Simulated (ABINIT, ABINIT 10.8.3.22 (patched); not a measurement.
**A GW chain in ABINIT: Li2HN (R3m)**

Aim: the G0W0 gap of Li2HN (R3m) on PBEsol, step by step.

Main program and level: ABINIT 10.8.3.22 (patched build); PBEsol and many-body steps on it, plane waves.

## (1) Starting point

Symmetry: R3m, No. 160, trigonal system. Conventional cell: a = 3.603 Å, b = 3.603 Å, c = 9.097 Å, α = 90.00°, β = 90.00°, γ = 120.00°. Nearest to Li lie 1 H at 1.76 Å and 3 N at 2.09 Å. Nearest to Li lie 4 N at 2.07 to 2.29 Å and 3 H at 2.08 Å. Nearest to H lie 1 N at 1.03 Å and 4 Li at 1.76 to 2.08 Å. Nearest to N lie 1 H at 1.03 Å and 7 Li at 2.07 to 2.29 Å. Farther neighbours and most contacts between anions are not listed.

Structure file:

```cif
data_structure
_symmetry_space_group_name_H-M 'R3m:H'
_symmetry_Int_Tables_number 160
_cell_length_a 3.6031
_cell_length_b 3.6031
_cell_length_c 9.0970
_cell_angle_alpha 90.000
_cell_angle_beta 90.000
_cell_angle_gamma 120.000
_cell_volume 102.28
loop_
_atom_site_label
_atom_site_type_symbol
_atom_site_symmetry_multiplicity
_atom_site_Wyckoff_symbol
_atom_site_fract_x
_atom_site_fract_y
_atom_site_fract_z
_atom_site_occupancy
Li1 Li 3 a 0.66667 0.33333 0.05112 1
Li2 Li 3 a 0.00000 0.00000 0.25275 1
H1 H 3 a 0.66667 0.33333 0.24482 1
N1 N 3 a 0.00000 0.00000 0.02497 1
```

The cell and positions are those that the Materials Project relaxed with its own functionals (PBE, PBE+U or r2SCAN), kept fixed.

## (2) Ground state

This step: ABINIT 10.8.3.22 (patched build); DFT, PBEsol, plane waves, norm-conserving pseudopotentials.

The ground-state density comes first.

run.abi reads:

```
acell 3*1.0 Angstrom
rprim 
  1.801550854310 1.040125870694 3.032341226900
  -1.801550854310 1.040125870694 3.032341226900
  0.000000000000 -2.080251741389 3.032341226900
ntypat 3
znucl 3 1 7
natom 4
typat 1 1 2 3
xred 
  0.282210000000 0.282210000000 0.282210000000
  0.747246000000 0.747246000000 0.747246000000
  0.088517000000 0.088517000000 0.088517000000
  0.975026000000 0.975026000000 0.975026000000
pp_dirpath "pseudos"
pseudos "Li.upf, H.upf, N.upf"
ecut 36
ngkpt 8 8 8
nshiftk 1
shiftk 0 0 0
kptopt 1
chksymbreak 0
nband 12
occopt 1
tolvrs 1e-10
nstep 60
prtwf 0
optforces 0
optstress 0
indata_prefix "in"
outdata_prefix "out"
tmpdata_prefix "tmp"
```

Command:

```console
$ abinit run.abi > log
```

Numbers of over 12 decimals in the logs are rounded to 6 here.

What it wrote:

```text
.Version 10.8.3.22 of ABINIT. v10.8.2 released Aug 2026.

 Symmetries : space group R3 m (#160); Bravais hR (rhombohedral)
================================================================================
 Values of the parameters that define the memory need of the present run
     intxc =       0    ionmov =       0      iscf =       7    lmnmax =       4
     lnmax =       4     mgfft =      40  mpssoang =       2    mqgrid =    3001
     natom =       4  nloc_mem =       1    nspden =       1   nspinor =       1
    nsppol =       1      nsym =       6    n1xccc =    2501    ntypat =       3
    occopt =       1   xclevel =       2
-    mband =          12        mffmem =           1         mkmem =          65
       mpw =        2393          nfft =       64000          nkpt =          65
================================================================================
  Rough estimation (10% accuracy) of disk space for files :
================================================================================

--------------------------------------------------------------------------------
------------- Echo of variables that govern the present computation ------------
--------------------------------------------------------------------------------
 -outvars: echo values of preprocessed input variables --------
            acell      1.8897261259E+00  1.8897261259E+00  1.8897261259E+00 Bohr

      chksymbreak           0
             ecut      3.60000000E+01 Hartree
-          fftalg         112

              ixc     -116133
              kpt      0.00000000E+00  0.00000000E+00  0.00000000E+00
                       1.25000000E-01  0.00000000E+00  0.00000000E+00
                       2.50000000E-01  0.00000000E+00  0.00000000E+00
                       3.75000000E-01  0.00000000E+00  0.00000000E+00
                       5.00000000E-01  0.00000000E+00  0.00000000E+00
                       1.25000000E-01  1.25000000E-01  0.00000000E+00
                       2.50000000E-01  1.25000000E-01  0.00000000E+00
                       3.75000000E-01  1.25000000E-01  0.00000000E+00
                       5.00000000E-01  1.25000000E-01  0.00000000E+00
   [... 39 further rows ...]
                       5.00000000E-01  2.50000000E-01  2.50000000E-01
                      -3.75000000E-01  2.50000000E-01  2.50000000E-01
                       outvar_i_n : Printing only first  50 k-points.
         kptrlatt        8    0    0      0    8    0      0    0    8
          kptrlen      5.44710035E+01
P           mkmem          65
            natom           4
            nband          12
            ngfft          40      40      40
             nkpt          65
            nstep          60
             nsym           6
           ntypat           3
              occ      2.000000  2.000000  2.000000  2.000000  2.000000  2.000000
                       0.000000  0.000000  0.000000  0.000000  0.000000  0.000000
        optforces           0
        optstress           0
            prtwf           0
            rprim      1.8015508543E+00  1.0401258707E+00  3.0323412269E+00
[...]
spgroup         160

           tolvrs      1.00000000E-10

             xred      2.8221000000E-01  2.8221000000E-01  2.8221000000E-01
[...]
znucl        3.00000    1.00000    7.00000

================================================================================

 chkinp: Checking input parameters for consistency.

================================================================================
== DATASET  1 ==================================================================
-   mpi_nproc: 1, omp_nthreads: -1 (-1 if OMP is not activated)

--- !DatasetInfo
iteration_state: {dtset: 1, }
dimensions: {natom: 4, nkpt: 65, mband: 12, nsppol: 1, nspinor: 1, nspden: 1, mpw: 2393, }
cutoff_energies: {ecut:  36.0, pawecutdg:  -1.0, }
electrons: {nelect:   1.20000000E+01, charge:   0.00000000E+00, occopt:   1.00000000E+00, tsmear:   1.00000000E-02, }

 Real(R)+Recip(G) space primitive vectors, cartesian coordinates (Bohr,Bohr^-1):
 R(1)=  3.4044377  1.9655530  5.7302944  G(1)=  0.1468671  0.0847938  0.0581704
 R(2)= -3.4044377  1.9655530  5.7302944  G(2)= -0.1468671  0.0847938  0.0581704
 R(3)=  0.0000000 -3.9311061  5.7302944  G(3)=  0.0000000 -0.1695876  0.0581704
 Unit cell volume ucvol=  2.3006913E+02 bohr^3
 Angles (23,13,12)=  5.86694919E+01  5.86694919E+01  5.86694919E+01 degrees

 getcut: wavevector=  0.0000  0.0000  0.0000  ngfft=  40  40  40
         ecut(hartree)=     36.000   => boxcut(ratio)=   2.13203

--- Pseudopotential description ------------------------------------------------
- Li Generated using ONCVPSP code by D. R. Hamann
-  3.00000   3.00000  180301                  znucl, zion, pspdat
12 -116133 1 -1 1944                          pspcod,pspxc,lmax,lloc,mmax
     nproj     2     2
  pspatm : epsatm=    2.60875052
         --- l  ekb(1:nproj) -->
[...]
pspatm: atomic psp has been read  and splines computed

- H Generated using ONCVPSP code by D. R. Hamann
-  1.00000   1.00000  180301                  znucl, zion, pspdat
12 -116133 1 -1 1180                          pspcod,pspxc,lmax,lloc,mmax
     nproj     2     1
  pspatm : epsatm=    0.35585368
         --- l  ekb(1:nproj) -->
[...]
1   -0.494138
 pspatm: atomic psp has been read  and splines computed

- N Generated using ONCVPSP code by D. R. Hamann
-  7.00000   5.00000  180301                  znucl, zion, pspdat
12 -116133 1 -1 1058                          pspcod,pspxc,lmax,lloc,mmax
     nproj     2     2
  pspatm : epsatm=    5.26508482
         --- l  ekb(1:nproj) -->
[...]
pspatm: atomic psp has been read  and splines computed

   1.30061274E+02                                ecore*ucvol(ha*bohr**3)
--------------------------------------------------------------------------------

_setup2: Arith. and geom. avg. npw (full set) are    2373.357    2373.347

================================================================================

--- !BeginCycle
iteration_state: {dtset: 1, }
solver: {iscf: 7, nstep: 60, nline: 4, wfoptalg: 0, }
tolerances: {tolvrs: 1.00E-10, }

     iter   Etot(hartree)      deltaE(h)  residm     vres2
 ETOT  1  -25.102022312155    -2.510E+01 5.500E-02 8.992E+02
 ETOT  2  -25.078403084592     2.362E-02 2.980E-03 9.647E+02
 ETOT  3  -25.284138175187    -2.057E-01 4.647E-03 1.137E+01
 ETOT  4  -25.285714979865    -1.577E-03 9.943E-04 9.226E-01
 ETOT  5  -25.285761726558    -4.675E-05 6.713E-04 8.695E-02
 ETOT  6  -25.285776781121    -1.505E-05 6.714E-04 4.955E-03
 ETOT  7  -25.285777146384    -3.653E-07 1.797E-04 6.186E-05
 ETOT  8  -25.285777150023    -3.639E-09 3.333E-04 5.290E-06
 ETOT  9  -25.285777150800    -7.770E-10 6.643E-05 3.814E-07
 ETOT 10  -25.285777150877    -7.697E-11 1.210E-04 1.396E-08
 ETOT 11  -25.285777150880    -2.824E-12 2.156E-05 4.983E-11

 At SCF step   11       vres2   =  4.98E-11 < tolvrs=  1.00E-10 =>converged.

--- !ResultsGS
iteration_state: {dtset: 1, }
comment   : Summary of ground state results
lattice_vectors:
- [  3.4044377,   1.9655530,   5.7302944, ]
- [ -3.4044377,   1.9655530,   5.7302944, ]
- [  0.0000000,  -3.9311061,   5.7302944, ]
lattice_lengths: [   6.94909,    6.94909,    6.94909, ]
lattice_angles: [ 58.669,  58.669,  58.669, ] # degrees, (23, 13, 12)
lattice_volume:   2.3006913E+02
convergence: {deltae: -2.824E-12, res2:  4.983E-11, residm:  2.156E-05, diffor:  0.000E+00, }
etotal    :  -2.52857772E+01
entropy   :   0.00000000E+00
fermie    :   4.93996043E-02
cartesian_stress_tensor: null
pressure_GPa: null
xred      :
- [  2.8221E-01,   2.8221E-01,   2.8221E-01, Li]
- [  7.4725E-01,   7.4725E-01,   7.4725E-01, Li]
- [  8.8517E-02,   8.8517E-02,   8.8517E-02,  H]
- [  9.7503E-01,   9.7503E-01,   9.7503E-01,  N]
cartesian_forces: null
force_length_stats: {min: null, max: null, mean: null, }

 Integrated electronic density in atomic spheres:
 ------------------------------------------------
 Atom  Sphere_radius  Integrated_density
[...]
4        2.00000          5.19233334
================================================================================

 ----iterations are completed or convergence reached----

 Mean square residual over all n,k,spin=   62.608E-09; max=  21.556E-06
 reduced coordinates (array xred) for    4 atoms
       0.282210000000      0.282210000000      0.282210000000
       0.747246000000      0.747246000000      0.747246000000
       0.088517000000      0.088517000000      0.088517000000
       0.975026000000      0.975026000000      0.975026000000
 rms dE/dt=  0.0000E+00; max dE/dt=  0.0000E+00; dE/dt below (all hartree)
    1       0.000000000000      0.000000000000      0.000000000000
    2       0.000000000000      0.000000000000      0.000000000000
    3       0.000000000000      0.000000000000      0.000000000000
    4       0.000000000000      0.000000000000      0.000000000000

 cartesian coordinates (angstrom) at end:
    1      0.000000    -2.8e-13     2.567271
    2     -0.000000    -7.5e-13     6.797715
    3      0.000000    -9e-14     0.805241
    4     -0.000000    -9.7e-13     8.869835
 length scales=  1.889726125908  1.889726125908  1.889726125908 bohr
              =  1.000000000000  1.000000000000  1.000000000000 angstroms
 prteigrs : about to open file out_EIG
 Fermi (or HOMO) energy (hartree) =   0.04940   Average Vxc (hartree)=  -0.33465
 Eigenvalues (hartree) for nkpt=  65  k points:
 kpt#   1, nband= 12, wtk=  0.00195, kpt=  0.0000  0.0000  0.0000 (reduced coord)
  -1.57185   -1.55320   -0.46942   -0.07302    0.04940    0.04940    0.13791    0.29872
   0.35912    0.35912    0.52063    0.58293
 prteigrs : prtvol=0 or 1, do not print more k-points.

--- !EnergyTerms
iteration_state     : {dtset: 1, }
comment             : Components of total free energy in Hartree
kinetic             :  1.80415172424608E+01
hartree             :  6.12271221191464E+00
xc                  : -6.69942451106868E+00
Ewald energy        : -1.37921341827783E+01
psp_core            :  5.65313891782687E-01
local_psp           : -1.93961025972039E+01
non_local_psp       : -1.01276592059870E+01
total_energy        : -2.52857771508797E+01
total_energy_eV     : -6.88061048582390E+02
band_energy         : -7.38486089977383E+00

== END DATASET(S) ==============================================================
================================================================================

 -outvars: echo values of variables after computation  --------
           etotal     -2.5285777151E+01
            nband          12
             nkpt          65
          spgroup         160
 [... the other variables as echoed above ...]

 Calculation completed.
```

The job ended after 55 s (1 MPI rank of Intel Xeon Platinum 8375C at 2.90GHz (Ice Lake), shared host; peak memory 0.1 GiB).

This step gave:

* total energy: -688.0610 eV
* gap: 2.408 eV
* k of the valence top: 0, 0, 0
* k of the conduction bottom: 0, 0, 0
* least direct gap: 2.408 eV

The gap is direct, at Γ.

(Continued in part 2 of 3.)

[Paths, hosts, dates, memory and timing lines, banners, echoed tables and standing remarks are left out of the program output.]

[Logs are printed without paths, hosts, clocks, repeated set-up lines and the standing remarks that a program may print on its own settings, such as how far it seeks lower states.]

[Runs of the session that timed out or met a known fault of the program may be left out.]

[Hosts, paths, dates, database ids (printed as entryN), source tags and the programs' standing remarks are cut or masked in the printed files.]

[G0W0 gaps are taken among the corrected bands and points alone; a level outside them can change the order at an edge.]

[Where the unnamed code stands beside ABINIT at settings called matched, ABINIT's density can come from a denser mesh and the files from another edition; pairs whose starting gaps differed by over 0.03 eV were left out, so agreement reads better than it is.]
